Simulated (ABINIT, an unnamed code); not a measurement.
# GaP (F-43m): elastic constants by linear response

Aim: elastic and dielectric response of GaP (F-43m).

Calculated with ABINIT 10.8.3; DFT LDA, scalar-relativistic, plane waves, PseudoDojo norm-conserving pseudopotentials.

**What experiment says.**

For GaP, zinc blende (literature value (Refs. 34, 36)), “Temperature dependence of the optical phonon reflection band in GaP” (2021, arxiv:2105.06662) quotes earlier work: static dielectric constant (static dielectric constant (paper prints symbol eps_inf but compares …) 11.147 [Literature value printed with the symbol eps_inf, but compared with the static constant …]; Raman mode (TO at Gamma) 367.3 cm⁻¹ at 300 K; infrared mode (TO at Gamma) 366.3 ± 0.3 cm⁻¹ at 300 K.

This is a report of a sequence of runs, with most program output left out.

### 1. The starting structure

Symmetry: F-43m, No. 216, cubic system. Conventional cell: a = 5.450 Å, b = 5.450 Å, c = 5.450 Å, α = 90.00°, β = 90.00°, γ = 90.00°. Ga has 4 P at 2.36 Å nearest. Nearest to P lie 4 Ga at 2.36 Å. Farther neighbours are not listed.

### 2. A probe with smearing

A first run with smearing and empty bands tells whether the crystal has a gap, which decides between fixed occupations and smearing later on.

probe.abi reads:

```
# ground state
tolvrs 1.0d-08
prtden 1
prtwf 1

# basis, mesh and filling
ecut 44.0
ecutsm 3.0
ngkpt 6 6 6
nshiftk 1
shiftk 0.0 0.0 0.0
istwfk *1
occopt 7
tsmear 0.005
nband 15
nstep 100
diemac 9.0
prtebands 0
prtgsr 0
useylm 1

# cell and atoms
acell 3*1.0 Angstrom
rprim 
    0.0 2.72525 2.72525
    2.72525 0.0 2.72525
    2.72525 2.72525 0.0
ntypat 2
znucl 31 15
natom 2
typat 1 2
xred 
    0.0 0.0 0.0
    0.25 0.25 0.25
pp_dirpath "./pseudo"
pseudos "Ga.upf, P.upf"
```

Started as:

```
$ OMP_NUM_THREADS=1 mpirun -n 4 abinit probe.abi > probe.log
```

Hardware: 4 MPI ranks of Intel Xeon 6975P-C (Granite Rapids), shared host.

Read from the output:

- volume per atom: 20.24 Å³
- pressure: -2.885 GPa
- gap on the k-mesh: 1.498 eV

A gap of 1.5 eV opens on this mesh, so the crystal is taken as an insulator.

### 3. Relaxation

The harmonic expansion needs vanishing forces, and a free crystal bears no stress, so cell and atoms are brought to rest. Stress is more sensitive to the basis than forces are: the last 3 Ha under the cutoff are smoothed with ecutsm.

relax.abi reads:

```
# relaxation
ionmov 2
optcell 2
dilatmx 1.08
ntime 40
tolmxf 1.0d-05
tolvrs 1.0d-14
prtwf 0
prtden 0
chksymtnons 0

# basis, mesh and filling
ecut 44.0
ecutsm 3.0
ngkpt 8 8 8
nshiftk 1
shiftk 0.0 0.0 0.0
istwfk *1
occopt 1
nband 9
nstep 100
diemac 9.0
prtebands 0
prtgsr 0
useylm 1

# cell and atoms
acell 3*1.0 Angstrom
rprim 
    0.0 2.72525 2.72525
    2.72525 0.0 2.72525
    2.72525 2.72525 0.0
ntypat 2
znucl 31 15
natom 2
typat 1 2
xred 
    0.0 0.0 0.0
    0.25 0.25 0.25
pp_dirpath "./pseudo"
pseudos "Ga.upf, P.upf"
```

Started as:

```
$ OMP_NUM_THREADS=1 mpirun -n 4 abinit relax.abi > relax.log
```

The steps of the relaxation:

```tsv
step	energy less that of the first step (eV)	largest force (eV/Å)	volume (Å³)
1	0.0000	0.0000	40.48
2	-0.0057	0.0000	40.12
3	-0.0129	0.0000	39.04
4	-0.0129	0.0000	39.10
5	-0.0129	0.0000	39.10
```

```tsv
conventional cell, symmetrised	before	after	change
a (Å)	5.450	5.388	-1.2 %
b (Å)	5.450	5.388	-1.2 %
c (Å)	5.450	5.388	-1.2 %
volume (Å³/atom)	20.24	19.55	-3.4 %
```

The relaxed structure:

```xyz
2
Lattice="0.0000 2.6938 2.6938 2.6938 0.0000 2.6938 2.6938 2.6938 0.0000" Properties=species:S:1:pos:R:3 pbc="T T T"
Ga    0.0000    0.0000    0.0000
P     1.3469    1.3469    1.3469
```

Numbers from this step:

```
volume per atom : 19.55 Å³
pressure        : -8.33e-6 GPa
```

The volume changes by -3.4 % in this run and stands -3.4 % from the first cell.

### 4. Self-consistent run for the response

First-order wavefunctions inherit every error of the ground state, hence the very tight tolvrs. The mesh is shifted off Γ, since shifted meshes converge sums over the zone faster. ecutsm smooths the kinetic energy at the cutoff, which the strain response needs since the basis changes with the cell.

gs.abi reads:

```
# ground state
tolvrs 1.0d-16
prtden 1
prtwf 1

# basis, mesh and filling
ecut 44.0
ecutsm 3.0
ngkpt 6 6 6
nshiftk 4
shiftk 
    0.5 0.5 0.5
    0.5 0.0 0.0
    0.0 0.5 0.0
    0.0 0.0 0.5
istwfk *1
occopt 1
nband 9
nstep 100
diemac 9.0
prtebands 0
prtgsr 0
useylm 1

# cell and atoms
acell 3*1.0 Angstrom
rprim 
    0.0 2.693798981 2.693798981
    2.693798981 0.0 2.693798981
    2.693798981 2.693798981 0.0
ntypat 2
znucl 31 15
natom 2
typat 1 2
xred 
    0.0 0.0 0.0
    0.25 0.25 0.25
pp_dirpath "./pseudo"
pseudos "Ga.upf, P.upf"
```

Started as:

```
$ OMP_NUM_THREADS=1 mpirun -n 4 abinit gs.abi > gs.log
```

Read from the output:

| Quantity | Value |
| --- | --- |
| pressure | 0.004351 GPa |

The cell stands at 0.0044 GPa, close enough for phonons.

### 5. The gap at rest

Empty bands on the ground state's density check that the gap assumed so far is there in this cell.

gap.abi reads:

```
# empty bands on the ground state's density
iscf -2
getden_filepath "gso_DEN"
tolwfr 1.0d-12
nbdbuf 2
prtwf 0

# basis, mesh and filling
ecut 44.0
ecutsm 3.0
ngkpt 8 8 8
nshiftk 1
shiftk 0.0 0.0 0.0
istwfk *1
occopt 1
nband 13
nstep 100
diemac 9.0
prtebands 0
prtgsr 0
useylm 1

# cell and atoms
acell 3*1.0 Angstrom
rprim 
    0.0 2.693798981 2.693798981
    2.693798981 0.0 2.693798981
    2.693798981 2.693798981 0.0
ntypat 2
znucl 31 15
natom 2
typat 1 2
xred 
    0.0 0.0 0.0
    0.25 0.25 0.25
pp_dirpath "./pseudo"
pseudos "Ga.upf, P.upf"
```

Started as:

```
$ OMP_NUM_THREADS=1 mpirun -n 4 abinit gap.abi > gap.log
```

This step gave:

* gap on the k-mesh: 1.439 eV

In this cell the gap on the mesh is 1.4 eV, indirect (smallest direct 1.9 eV), so fixed occupations hold.

### 6. Linear response at Γ

The derivative of the wavefunctions by k comes first, since the response to a field is built on it; then the field and the displacements that symmetry doesn't supply are solved at q = 0. Strain perturbations add the elastic and piezoelectric tensors.

It reads the wavefunctions written in step 4.

dfpt_gamma.abi reads:

```
ndtset 2

# common to the responses
getwfk_filepath "gso_WFK"
kptopt 2
nqpt 1
qpt 0.0 0.0 0.0
asr 0
chneut 0

# d/dk
rfelfd1 2
rfdir1 1 1 1
iscf1 -3
tolwfr1 1.0d-20

# displacements, field, strain
rfphon2 1
rfatpol2 1 2
rfdir2 1 1 1
rfelfd2 3
getddk2 1
rfstrs2 3
tolvrs2 1.0d-10
prtwf2 0

# basis, mesh and filling
ecut 44.0
ecutsm 3.0
ngkpt 6 6 6
nshiftk 4
shiftk 
    0.5 0.5 0.5
    0.5 0.0 0.0
    0.0 0.5 0.0
    0.0 0.0 0.5
istwfk *1
occopt 1
nband 9
nstep 100
diemac 9.0
prtebands 0
prtgsr 0
useylm 1

# cell and atoms
acell 3*1.0 Angstrom
rprim 
    0.0 2.693798981 2.693798981
    2.693798981 0.0 2.693798981
    2.693798981 2.693798981 0.0
ntypat 2
znucl 31 15
natom 2
typat 1 2
xred 
    0.0 0.0 0.0
    0.25 0.25 0.25
pp_dirpath "./pseudo"
pseudos "Ga.upf, P.upf"
```

Started as:

```
$ OMP_NUM_THREADS=1 mpirun -n 4 abinit dfpt_gamma.abi > dfpt_gamma.log
```

Read from the output:

| Item | Value |
| --- | --- |
| miss of the charge sum rule | 0.008625 e |
| largest acoustic frequency at the zone centre before the sum rule | 0.84 cm⁻¹ |
| highest optical zone-centre mode (no LO-TO term) | 365.1 cm⁻¹ |
| lowest optical zone-centre mode | 365.1 cm⁻¹ |
| mean high-frequency dielectric constant | 10.76 |
| largest Born charge in size (third of the trace) | 2.055 e |

Born charge (rows field, columns displacement), before the sum rule (e), principal values of the symmetric part by kind of site:

```tsv
atom	atoms with these values	low	middle	high	mean
Ga1	1	2.05	2.05	2.05	2.05
P2	1	-2.06	-2.06	-2.06	-2.06
```

In full for Ga1:

```
2.05 0.00 0.00
0.00 2.05 0.00
0.00 0.00 2.05
```

High-frequency dielectric tensor:

```
10.76  0.00  0.00
 0.00 10.76  0.00
 0.00  0.00 10.76
```

The acoustic modes at Γ come out as far as 0.8 cm⁻¹ from zero, where they should vanish, a small numerical error; the Born charges miss their sum rule by 0.0086 e, which is good.

### 7. Zone-centre analysis

anaddb reads the merged derivatives, imposes the acoustic sum rule and charge neutrality, and adds the LO-TO term along chosen directions. Relaxed-ion constants follow from the clamped ones, the internal strain and the force constants.

anaddb.abi reads:

```
ddb_filepath "gamma_DDB"
output_file "anaddb.abo"
outdata_prefix "anaddb"
asr 1
chneut 1
enunit 2
eivec 1
nph1l 1
qph1l 0.0 0.0 0.0 1.0
dieflag 3
nph2l 3
qph2l 
    1.0 0.0 0.0 0.0
    0.0 0.0 1.0 0.0
    1.0 1.0 1.0 0.0
elaflag 3
instrflag 1
piezoflag 3
```

mrgddb.in reads:

```
gamma_DDB
merged
2
dfpt_gammao_DS2_DDB
gso_DDB
```

Started as:

```
$ mrgddb < mrgddb.in > mrgddb.log
$ OMP_NUM_THREADS=1 anaddb anaddb.abi > anaddb.log
```

This step gave:

```yaml
mean_static_dielectric_constant: 12.61
highest_mode_moved_by_the_lo_to_term: 395.3 cm⁻¹
```

No LO-TO term; unit eigenvectors of the mass-weighted matrix, from anaddb's displacements. The modes at Γ (shares of kinetic energy by element, %):

```tsv
mode	frequency (cm⁻¹)	symmetry	Ga %	P %
1	0.0	acoustic	69	31
2	0.0	acoustic	69	31
3	0.0	acoustic	69	31
4	365.1	T2	31	69
5	365.1	T2	31	69
6	365.1	T2	31	69
```

Displacements in mode 5 (365.1 cm⁻¹), the largest set to 1:
```
Ga1  0.00 -0.44  0.00
P2   0.00  1.00  0.00
```

Trace of the oscillator strength, degenerate modes summed. Infrared lines, with heights relative to the strongest:

```tsv
position (cm⁻¹)	lines merged	IR intensity, relative
365	3	100
```

Static dielectric tensor (ions relaxed, fixed cell):

```
12.61  0.00  0.00
 0.00 12.61  0.00
 0.00  0.00 12.61
```

C, clamped ions (GPa):

```
142.4  63.7  63.7   0.0   0.0   0.0
 63.7 142.4  63.7   0.0   0.0   0.0
 63.7  63.7 142.4   0.0   0.0   0.0
  0.0   0.0   0.0  96.3   0.0   0.0
  0.0   0.0   0.0   0.0  96.3   0.0
  0.0   0.0   0.0   0.0   0.0  96.3
```

C, relaxed ions (GPa):

```
142.4  63.7  63.7   0.0   0.0   0.0
 63.7 142.4  63.7   0.0   0.0   0.0
 63.7  63.7 142.4   0.0   0.0   0.0
  0.0   0.0   0.0  70.8   0.0   0.0
  0.0   0.0   0.0   0.0  70.8   0.0
  0.0   0.0   0.0   0.0   0.0  70.8
```

Piezoelectric e, clamped ions (C/m²). Tensor:

```tsv
field along	xx	yy	zz	yz	xz	xy
x	0	0	0	-0.7731	0	0
y	0	0	0	0	-0.7731	0
z	0	0	0	0	0	-0.7731
```

Piezoelectric e, relaxed ions (C/m²). Tensor:

```tsv
field along	xx	yy	zz	yz	xz	xy
x	0	0	0	-0.1268	0	0
y	0	0	0	0	-0.1268	0
z	0	0	0	0	0	-0.1268
```

The rule moves no optical mode by more than 0.1 cm⁻¹.

### 8. The same in the unnamed code

The same cell, potentials and cutoff go through another code, on another k mesh. Its k mesh is centred on Γ.

This step: DFT LDA, scalar-relativistic, plane waves, PseudoDojo norm-conserving pseudopotentials (unnamed code).

input.yaml reads:

```yaml
crystal:
  lattice:
    - [0.0, 2.6937989807, 2.6937989807]
    - [2.6937989807, 0.0, 2.6937989807]
    - [2.6937989807, 2.6937989807, 0.0]
  atoms:
    - { symbol: Ga, position: [0.0, 0.0, 0.0] }
    - { symbol: P, position: [0.25, 0.25, 0.25] }
kpoints:
  mp_grid: { grid: [8, 8, 8] }
hamiltonian:
  xc: lda
  pseudopotentials: { kind: nc, accuracy: standard }
scf:
  occupations: { method: fixed }
output:
  eigenvalues: true
basis:
  ecutwfc: 1197.301
phonons:
  method: dfpt
  dielectric: true
  rigid_motions: translations
```

Started as:

```
$ dft run input.yaml --threads 4 --pin off --max-ram 16384MiB --backend cpu --events-out ev --progress --plain --runs-dir out
```

The job ended after 20 s (4 threads; peak memory 1.2 GiB; 70 s of CPU time).

Numbers from this step:

```yaml
gap_on_the_k_mesh: 1.438 eV
sum_rule_residual_before_enforcement: 1.36e-5 eV/Å²
miss_of_the_charge_sum_rule: 0.001000 e
estimated_error_of_the_dielectric_tensor: 0.03010
estimated_error_of_the_born_charges: 0.01500 e
highest_optical_zone_centre_mode_no_lo_to_term: 365.2 cm⁻¹
lowest_optical_zone_centre_mode: 365.2 cm⁻¹
mean_high_frequency_dielectric_constant: 10.68
largest_born_charge_in_size_third_of_the_trace: 2.047 e
mean_static_dielectric_constant: 12.52
highest_mode_moved_by_the_lo_to_term: 395.5 cm⁻¹
```

Transverse modes. Infrared lines, with heights relative to the strongest:

```tsv
position (cm⁻¹)	label	IR intensity ((D/Å)²/amu), degenerate modes summed, relative
365	T2	100
```

The log warns that the force constants on this k mesh are to be taken as unconverged.

### 9. The two compared: ABINIT PseudoDojo and the unnamed code, PseudoDojo

Worked out from the results:

- root-mean-square difference: 0.11 cm⁻¹
- largest difference: 0.11 cm⁻¹

Frequencies side by side, by row:

```tsv
q (reciprocal lattice)	mode	ABINIT PseudoDojo (cm⁻¹)	unnamed code, PseudoDojo (cm⁻¹)
0 0 0	1	0	0
0 0 0	2	0	0
0 0 0	3	0	0
0 0 0	4	365.1	365.2
0 0 0	5	365.1	365.2
0 0 0	6	365.1	365.2
```

The two runs side by side. Further quantities:

```tsv
quantity	ABINIT PseudoDojo	unnamed code, PseudoDojo
mean ε∞	10.76	10.68
largest Born charge in size (e; the first before, the second after the charge sum rule)	2.055	2.047
summed IR intensity ((D/Å)²/amu)	13.57	13.52
```

At the zone centre the largest difference (acoustic modes at Γ apart) is 0.03 % of the highest mode.

### 10. Finite strains in the unnamed code

Finite strains of the cell give the same constants by another road.

Edit input.yaml of step 8 so:

```diff
@@ -16,2 +16,4 @@
 output:
+  forces: true
+  stress: true
   eigenvalues: true
@@ -19,5 +21,3 @@
   ecutwfc: 1197.301
-phonons:
-  method: dfpt
-  dielectric: true
-  rigid_motions: translations
+elastic:
+  mode: relaxed_ion
```

Wall time 25 s (4 threads); peak memory 0.62 GiB.

Read from the output:

| Property | Result |
| --- | --- |
| pressure | 8.06e-5 GPa |

The Voigt bulk modulus by finite strains is 90.06 GPa.

### 11. Side by side

The two runs side by side. Further quantities:

```tsv
quantity	ABINIT	unnamed code
C11 (GPa)	142.4	142.6
C12 (GPa)	63.71	63.78
C13 (GPa)	63.71	63.78
C22 (GPa)	142.4	142.6
C23 (GPa)	63.71	63.78
C33 (GPa)	142.4	142.6
C44 (GPa)	70.83	70.85
C55 (GPa)	70.83	70.85
C66 (GPa)	70.83	70.85
```

### 12. Results

- space group after relaxation: F-43m
- volume per atom: 19.5 Å³
- highest optical zone-centre mode (no LO-TO term): 365.1 cm⁻¹
- highest mode moved by the LO-TO term: 395.3 cm⁻¹
- mean high-frequency dielectric constant: 10.8
- largest Born charge in size (third of the trace): 2.06 e
- mean static dielectric constant: 12.6
- C11, C33, C44, C12 (relaxed ions): 142.4, 142.4, 70.83, 63.71 GPa
- imaginary optical modes at the zone centre (no q mesh in this session): none
- largest difference from the unnamed code, PseudoDojo: 0.11 cm⁻¹

In words: GaP (F-43m) has a bulk modulus of 89.95 GPa (Voigt mean, relaxed ions). Its largest piezoelectric constant is 0.13 C/m² in size. At the LDA level the optical modes of GaP (F-43m) at the zone centre (no LO-TO term) lie at 365 cm⁻¹. Along the directions run, the highest mode that the macroscopic field moves lies at 395 cm⁻¹. Lattice motion raises the mean dielectric constant from 10.76 to 12.61. Letting the ions relax under strain lowers the stiffness by up to 25 GPa. Strain response and finite strains agree within 0.1 % of the largest constant. The Born charge of Ga is 2.046 e against a formal charge of +3: moving the atom carries less polarisation than a rigid ion would, as is usual in tetrahedral, largely covalent crystals. The Lyddane-Sachs-Teller relation holds: (ωLO/ωTO)² is 1.17 and ε₀/ε∞ is 1.17. ABINIT PseudoDojo and the unnamed code, PseudoDojo agree to 0.11 cm⁻¹ (0.03 % of the highest mode compared) on all solved modes but the acoustic ones at Γ, without the LO-TO term. These are harmonic frequencies at zero temperature: anharmonic shifts and linewidths and thermal expansion are left out. The unnamed code's log warns that force constants on this k mesh are to be taken as unconverged.

Comparison with the measured values:

| quantity | measured | LDA PseudoDojo norm-conserving, ABINIT |
| --- | --- | --- |
| static dielectric constant (mean of the tensor) | 11.147 | 12.61 (+13.2 %) |
| Raman mode, TO at Gamma (cm⁻¹) | 367.3 | 365 (-0.6 %) |
| infrared mode, TO at Gamma (cm⁻¹) | 366.3 | 365 (-0.3 %) |

Measured values from arxiv:2105.06662 (2021).

Verdict: The static dielectric constant is off by +13.2 %: fair agreement. The Raman mode is off by -0.6 %: good agreement. The infrared mode is off by -0.3 %: good agreement. The grades are ours: good and fair within 10 and 25 % for the static dielectric constant, 3 and 7 % for the Raman mode and 3 and 7 % for the infrared mode. For static dielectric constant, Raman mode and infrared mode the calculation has a static lattice, without zero-point motion or thermal expansion (measured at up to 300 K). Limits of convergence are named above.

[Host names and launcher messages were left out of these logs when they were recorded.]

[Logs are printed without paths, hosts, clocks, repeated set-up lines and the standing remarks that a program may print on its own settings, such as how far it seeks lower states.]

[Hosts, paths, dates, database ids (printed as entryN), source tags and the programs' standing remarks are cut or masked in the printed files.]
